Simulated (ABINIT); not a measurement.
# WS2 (Tungstenite): G0W0 with ABINIT, start to end, part 3 of 3

Aim: the G0W0 gap of WS2 (Tungstenite) on PBEsol, step by step.

ABINIT 10.8.3; PBEsol and many-body steps on it, plane waves. Known limits of the many-body steps: not at the basis limit; no spin-orbit coupling.

So far. Step 4 (Empty states on the mesh, 4×4×4 mesh, 204 bands): On this mesh the gap is 1.324 eV. The earlier step found 1.124 eV, so this mesh misses an edge. Step 5 (Screening, 4×4×4 mesh, 196 bands, screening to 179.6 eV): Local fields lower ε∞ by 14 %.

## Step 6: Self-energy, 4×4×4 mesh, 196 bands, screening to 179.6 eV

The self-energy is evaluated for the states that the input lists, and the levels follow from it, in one-shot runs by the linearised quasiparticle equation.

This step: G0W0 on PBEsol, plane waves, norm-conserving pseudopotentials.

Input file run.abi:

```
acell 3*1.0 Angstrom
rprim 
  1.579000000014 0.911636075086 6.163333333296
  -1.579000000014 0.911636075086 6.163333333296
  0.000000000000 -1.823272150090 6.163333333308
ntypat 2
znucl 74 16
natom 3
typat 1 2 2
xred 
  0.000000000000 0.000000000000 0.000000000000
  0.249700000000 0.249700000000 0.249700000000
  0.419000000000 0.419000000000 0.419000000000
pp_dirpath "pseudos"
pseudos "W.upf, S.upf"
ecut 31
ngkpt 4 4 4
nshiftk 1
shiftk 0 0 0
kptopt 1
chksymbreak 0
istwfk *1
occopt 1
irdwfk 1
optdriver 4
nband 196
gwcalctyp 0
ecutsigx 31
symsigma 1
nkptgw 13
kptgw 
  0.0000000000 0.0000000000 0.0000000000
  0.2500000000 0.0000000000 0.0000000000
  0.5000000000 0.0000000000 0.0000000000
  0.2500000000 0.2500000000 0.0000000000
  0.5000000000 0.2500000000 0.0000000000
  -0.2500000000 0.2500000000 0.0000000000
  0.5000000000 0.5000000000 0.0000000000
  0.2500000000 0.2500000000 0.2500000000
  0.5000000000 0.2500000000 0.2500000000
  -0.2500000000 0.2500000000 0.2500000000
  0.5000000000 0.5000000000 0.2500000000
  -0.2500000000 0.5000000000 0.2500000000
  0.5000000000 0.5000000000 0.5000000000
bdgw 
  7 17
  7 17
  7 17
  7 17
  7 17
  7 17
  7 17
  7 17
  7 17
  7 17
  7 17
  7 17
  7 17
ecuteps 6.6
irdscr 1
ppmodel 1
indata_prefix "in"
outdata_prefix "out"
tmpdata_prefix "tmp"
```

The run is started by

```console
$ OMP_NUM_THREADS=1 mpirun -n 4 abinit run.abi > log
```

Numbers of over 12 decimals in the logs are rounded to 6 here.

Log:

```text
.Version 10.8.3 of ABINIT. v10.8.2 released Aug 2026.

 Symmetries : space group R3 m (#160); Bravais hR (rhombohedral)
[... echo of the input left out ...]
== DATASET  1 ==================================================================
-   mpi_nproc: 4, omp_nthreads: 1 (-1 if OMP is not activated)

--- !DatasetInfo
iteration_state: {dtset: 1, }
dimensions: {natom: 3, nkpt: 13, mband: 196, nsppol: 1, nspinor: 1, nspden: 1, mpw: 2976, }
cutoff_energies: {ecut:  31.0, pawecutdg:  -1.0, }
electrons: {nelect:   2.60000000E+01, charge:   0.00000000E+00, occopt:   1.00000000E+00, tsmear:   1.00000000E-02, }

 SIGMA: Calculation of the GW corrections

 Based on a program developped by R.W. Godby, V. Olevano, G. Onida, and L. Reining.
 Incorporated in ABINIT by V. Olevano, G.-M. Rignanese, and M. Torrent.
.Using double precision arithmetic ; gwpc =  8

[... cell and pseudopotentials left out ...]
--------------------------------------------------------------------------------

 ==== K-mesh for the wavefunctions ====
 Number of points in the irreducible wedge :    13
[... list of points left out ...]
 Together with  6 symmetry operations and time-reversal symmetry
 yields    64 points in the full Brillouin Zone.

 ==== Q-mesh for screening function ====
 Number of points in the irreducible wedge :    13
[... list of points left out ...]
 Together with  6 symmetry operations and time-reversal symmetry
 yields    64 points in the full Brillouin Zone.

 vcoul_init : cutoff-mode = AUXILIARY_FUNCTION
 q-points for optical limit:   1
     1)      0.000010    0.000020    0.000030
 setmesh: FFT mesh size selected  =    64x   64x   64
          total number of points  =       262144

 Number of electrons calculated from density =   26.0000; Expected =   26.0000
 average of density, n =  0.072378
 r_s =    1.4886
 omega_plasma =   25.9513 [eV]

 === KS Band Gaps ===
  >>>> For spin  1
   Minimum direct gap =   2.2897 [eV], located at k-point      :   0.5000  0.5000  0.5000
   Fundamental gap    =   1.3237 [eV], Top of valence bands at :   0.5000  0.5000  0.5000
                                       Bottom of conduction at :   0.2500  0.0000  0.0000
 SIGMA fundamental parameters:
 PLASMON POLE MODEL  1
 number of plane-waves for SigmaX                 2963
 number of plane-waves for SigmaC and W            289
 number of plane-waves for wavefunctions          2963
 number of bands                                   196
 number of independent spin polarizations            1
 number of spinorial components                      1
 number of k-points in IBZ                          13
 number of q-points in IBZ                          13
 number of symmetry operations                       6
 number of k-points in BZ                           64
 number of q-points in BZ                           64
 number of frequencies for dSigma/dE                 9
 frequency step for dSigma/dE [eV]                0.25
 number of omega for Sigma on real axis              0
 max omega for Sigma on real axis  [eV]           0.00
 zcut for avoiding poles [eV]                     0.10

 EPSILON^-1 parameters (SCR file):
 dimension of the eps^-1 matrix on file            289
 dimension of the eps^-1 matrix used               289
 number of plane-waves for wavefunctions          2963
 number of bands                                   196
 number of q-points in IBZ                          13
 number of frequencies                               2
 number of real frequencies                          1
 number of imag frequencies                          1

 matrix elements of self-energy operator (all in [eV])

 Perturbative Calculation

--- !SelfEnergy_ee
iteration_state: {dtset: 1, }
kpoint     : [   0.000,    0.000,    0.000, ]
spin       : 1
KS_gap     :    3.407
QP_gap     :    4.071
Delta_QP_KS:    0.664
data: !SigmaeeData |
     Band     E0 <VxcDFT>   SigX SigC(E0)      Z dSigC/dE  Sig(E)    E-E0       E
        7   1.756 -12.404 -17.644   4.243   0.743  -0.345 -13.145  -0.741   1.015
        8   5.907 -15.103 -17.975   2.278   0.777  -0.288 -15.565  -0.462   5.444
        9   5.907 -15.103 -17.975   2.278   0.777  -0.288 -15.565  -0.462   5.444
       10   7.163 -15.402 -17.606   1.574   0.782  -0.279 -15.895  -0.493   6.670
       11   7.163 -15.402 -17.606   1.574   0.782  -0.279 -15.895  -0.493   6.670
       12   7.894 -13.713 -16.488   1.762   0.782  -0.279 -14.505  -0.792   7.102
       13   8.228 -14.357 -15.775   0.940   0.787  -0.271 -14.733  -0.376   7.851
       14  11.635 -15.023 -10.420  -4.237   0.787  -0.271 -14.735   0.288  11.923
       15  11.635 -15.023 -10.420  -4.237   0.787  -0.271 -14.735   0.288  11.923
       16  11.998 -15.098 -10.628  -4.251   0.779  -0.283 -14.927   0.171  12.169
[...]
--- !SelfEnergy_ee
iteration_state: {dtset: 1, }
kpoint     : [   0.250,    0.000,    0.000, ]
spin       : 1
KS_gap     :    2.944
QP_gap     :    3.599
Delta_QP_KS:    0.654
data: !SigmaeeData |
     Band     E0 <VxcDFT>   SigX SigC(E0)      Z dSigC/dE  Sig(E)    E-E0       E
[...]
--- !SelfEnergy_ee
iteration_state: {dtset: 1, }
kpoint     : [   0.500,    0.000,    0.000, ]
spin       : 1
KS_gap     :    4.030
QP_gap     :    5.185
Delta_QP_KS:    1.154
data: !SigmaeeData |
     Band     E0 <VxcDFT>   SigX SigC(E0)      Z dSigC/dE  Sig(E)    E-E0       E
[...]
--- !SelfEnergy_ee
iteration_state: {dtset: 1, }
kpoint     : [   0.250,    0.250,    0.000, ]
spin       : 1
KS_gap     :    2.985
QP_gap     :    3.645
Delta_QP_KS:    0.661
data: !SigmaeeData |
     Band     E0 <VxcDFT>   SigX SigC(E0)      Z dSigC/dE  Sig(E)    E-E0       E
[...]
--- !SelfEnergy_ee
iteration_state: {dtset: 1, }
kpoint     : [   0.500,    0.250,    0.000, ]
spin       : 1
KS_gap     :    3.007
QP_gap     :    3.696
Delta_QP_KS:    0.689
data: !SigmaeeData |
     Band     E0 <VxcDFT>   SigX SigC(E0)      Z dSigC/dE  Sig(E)    E-E0       E
[...]
--- !SelfEnergy_ee
iteration_state: {dtset: 1, }
kpoint     : [  -0.250,    0.250,    0.000, ]
spin       : 1
KS_gap     :    2.686
QP_gap     :    3.371
Delta_QP_KS:    0.685
data: !SigmaeeData |
     Band     E0 <VxcDFT>   SigX SigC(E0)      Z dSigC/dE  Sig(E)    E-E0       E
[...]
--- !SelfEnergy_ee
iteration_state: {dtset: 1, }
kpoint     : [   0.500,    0.500,    0.000, ]
spin       : 1
KS_gap     :    3.803
QP_gap     :    4.994
Delta_QP_KS:    1.191
data: !SigmaeeData |
     Band     E0 <VxcDFT>   SigX SigC(E0)      Z dSigC/dE  Sig(E)    E-E0       E
[...]
--- !SelfEnergy_ee
iteration_state: {dtset: 1, }
kpoint     : [   0.250,    0.250,    0.250, ]
spin       : 1
KS_gap     :    2.547
QP_gap     :    3.189
Delta_QP_KS:    0.642
data: !SigmaeeData |
     Band     E0 <VxcDFT>   SigX SigC(E0)      Z dSigC/dE  Sig(E)    E-E0       E
[...]
--- !SelfEnergy_ee
iteration_state: {dtset: 1, }
kpoint     : [   0.500,    0.250,    0.250, ]
spin       : 1
KS_gap     :    3.463
QP_gap     :    4.147
Delta_QP_KS:    0.684
data: !SigmaeeData |
     Band     E0 <VxcDFT>   SigX SigC(E0)      Z dSigC/dE  Sig(E)    E-E0       E
[...]
--- !SelfEnergy_ee
iteration_state: {dtset: 1, }
kpoint     : [  -0.250,    0.250,    0.250, ]
spin       : 1
KS_gap     :    3.896
QP_gap     :    5.074
Delta_QP_KS:    1.177
data: !SigmaeeData |
     Band     E0 <VxcDFT>   SigX SigC(E0)      Z dSigC/dE  Sig(E)    E-E0       E
[...]
--- !SelfEnergy_ee
iteration_state: {dtset: 1, }
kpoint     : [   0.500,    0.500,    0.250, ]
spin       : 1
KS_gap     :    3.324
QP_gap     :    3.996
Delta_QP_KS:    0.672
data: !SigmaeeData |
     Band     E0 <VxcDFT>   SigX SigC(E0)      Z dSigC/dE  Sig(E)    E-E0       E
[...]
--- !SelfEnergy_ee
iteration_state: {dtset: 1, }
kpoint     : [  -0.250,    0.500,    0.250, ]
spin       : 1
KS_gap     :    3.408
QP_gap     :    4.139
Delta_QP_KS:    0.731
data: !SigmaeeData |
     Band     E0 <VxcDFT>   SigX SigC(E0)      Z dSigC/dE  Sig(E)    E-E0       E
[...]
--- !SelfEnergy_ee
iteration_state: {dtset: 1, }
kpoint     : [   0.500,    0.500,    0.500, ]
spin       : 1
KS_gap     :    2.290
QP_gap     :    2.851
Delta_QP_KS:    0.561
data: !SigmaeeData |
     Band     E0 <VxcDFT>   SigX SigC(E0)      Z dSigC/dE  Sig(E)    E-E0       E
[...]
13   9.461 -15.560 -16.356   0.425   0.784  -0.276 -15.850  -0.290   9.171
       14  11.751 -15.107 -10.491  -4.270   0.785  -0.274 -14.836   0.271  12.022
       15  11.751 -15.107 -10.491  -4.270   0.785  -0.274 -14.836   0.271  12.022
       16  11.836 -14.941 -10.541  -4.169   0.782  -0.279 -14.760   0.181  12.018
       17  11.836 -14.941 -10.541  -4.169   0.782  -0.279 -14.760   0.181  12.018

 New Fermi energy :        3.714601E-01 Ha ,    1.010794E+01 eV

 === QP Band Gaps ===
  >>>> For spin  1
   Minimum direct gap =   2.8511 [eV], located at k-point      :   0.5000  0.5000  0.5000
   Fundamental gap    =   1.8747 [eV], Top of valence bands at :   0.5000  0.5000  0.5000
                                       Bottom of conduction at :   0.2500  0.0000  0.0000

== END DATASET(S) ==============================================================
================================================================================

 -outvars: echo values of variables after computation  --------
           etotal      0.0000000000E+00
            nband         196
             nkpt          13
          spgroup         160
 [... the other variables as echoed above ...]

 Calculation completed.
```

It took 16 min on 4 MPI ranks of Arm Neoverse V2, shared host; peak memory 5 GiB.

Numbers from this step:

```
G0W0 gap on the mesh                         : 1.874 eV
starting gap on the mesh                     : 1.324 eV
k of the valence top                         : 0.5, 0.5, 0.5
k of the conduction bottom                   : 0.25, 0, 0
Z at the valence top                         : 0.784
Z at the conduction bottom                   : 0.792
least direct G0W0 gap on the computed points : 2.847 eV
```

The gap on the mesh goes from 1.32 eV to 1.87 eV, a correction of +0.55 eV. The start differs from the 1.12 eV found before because the two sample other k points.

Limits: finite bands, cutoff and mesh; no spin-orbit coupling. v1 is the top filled band, c1 the lowest empty one. The levels before and after the correction (eV, zero at the valence-band top of each column):

|  | conduction bottom | valence top |
| --- | --- | --- |
| Kohn-Sham | 1.32 | 0.00 |
| G0W0 | 1.87 | 0.00 |

|  | level | energy (eV) |
| --- | --- | --- |
| Kohn-Sham | (0.25 0 0) v3 | -2.637 |
| Kohn-Sham | (0.25 0 0) v2 | -1.936 |
| Kohn-Sham | (0.25 0 0) v1 | -1.621 |
| Kohn-Sham | (0.25 0 0) c1 | 1.324 |
| Kohn-Sham | (0.25 0 0) c2 | 2.007 |
| Kohn-Sham | (0.25 0 0) c3 | 2.840 |
| Kohn-Sham | (0.5 0.5 0.5) v3-v2 | -2.265 |
| Kohn-Sham | (0.5 0.5 0.5) v1 | 0.000 |
| Kohn-Sham | (0.5 0.5 0.5) c1-c2 | 2.290 |
| Kohn-Sham | (0.5 0.5 0.5) c3 | 2.375 |
| G0W0 | (0.25 0 0) v3 | -2.923 |
| G0W0 | (0.25 0 0) v2 | -2.394 |
| G0W0 | (0.25 0 0) v1 | -1.724 |
| G0W0 | (0.25 0 0) c1 | 1.874 |
| G0W0 | (0.25 0 0) c2 | 2.616 |
| G0W0 | (0.25 0 0) c3 | 3.523 |
| G0W0 | (0.5 0.5 0.5) v3-v2 | -2.457 |
| G0W0 | (0.5 0.5 0.5) v1 | 0.000 |
| G0W0 | (0.5 0.5 0.5) c1-c2 | 2.851 |
| G0W0 | (0.5 0.5 0.5) c3 | 2.847 |

## Step 7: Where the time went

Times are wall times on 4 MPI ranks of Arm Neoverse V2, shared host, good to a factor of about two.

```
                          step     time  share  memory (GiB)
                  ground state     61 s    4 %          0.62
bands along the symmetry lines     22 s    2 %          0.39
      empty states on the mesh     79 s    5 %           2.2
                     screening  5.9 min   24 %           4.8
                   self-energy   16 min   65 %           5.0
```

## Step 8: Results

| Quantity | Value |
| --- | --- |
| PBEsol gap | 0.97 eV, indirect |
| G0W0 gap on the mesh | 1.87 eV |
| G0W0 gap over the zone (rigid shift) | 1.52 eV |
| GW settings | 4×4×4 mesh, 196 bands, screening to 179.6 eV, Godby-Needs plasmon pole |
| known limits | not at the basis limit; no spin-orbit coupling |

What this shows: G0W0 moves the gap on the mesh from 1.32 eV to 1.87 eV (+0.55 eV), with Z of 0.78 and 0.79 at the edges. The mesh misses the band edges by 0.35 eV in all; a rigid shift gives 1.52 eV for the zone. Local fields lower the RPA ε∞ on this mesh from 11.88 to 10.20. The dearest step here is «self-energy». Bands and cutoff are finite, so the gap is not at the basis limit. The miss can reach some tenths of an eV and take either sign; the mesh is an error of its own. A denser mesh or path gives a starting gap of 0.97 eV: the GW mesh misses a band edge, so its gaps are not the fundamental one. The many-body steps are scalar-relativistic: spin-orbit coupling is not in them.

[Paths, hosts, dates, memory and timing lines, banners, echoed tables and standing remarks are left out of the program output.]

[Logs are printed without paths, hosts, clocks, repeated set-up lines and the standing remarks that a program may print on its own settings, such as how far it seeks lower states.]

[Runs of the session that timed out or met a known fault of the program may be left out.]

[Hosts, paths, dates, database ids (printed as entryN), source tags and the programs' standing remarks are cut or masked in the printed files.]

[G0W0 gaps are taken among the corrected bands and points alone; a level outside them can change the order at an edge.]

[Where the unnamed code stands beside ABINIT at settings called matched, ABINIT's density can come from a denser mesh and the files from another edition; pairs whose starting gaps differed by over 0.03 eV were left out, so agreement reads better than it is.]
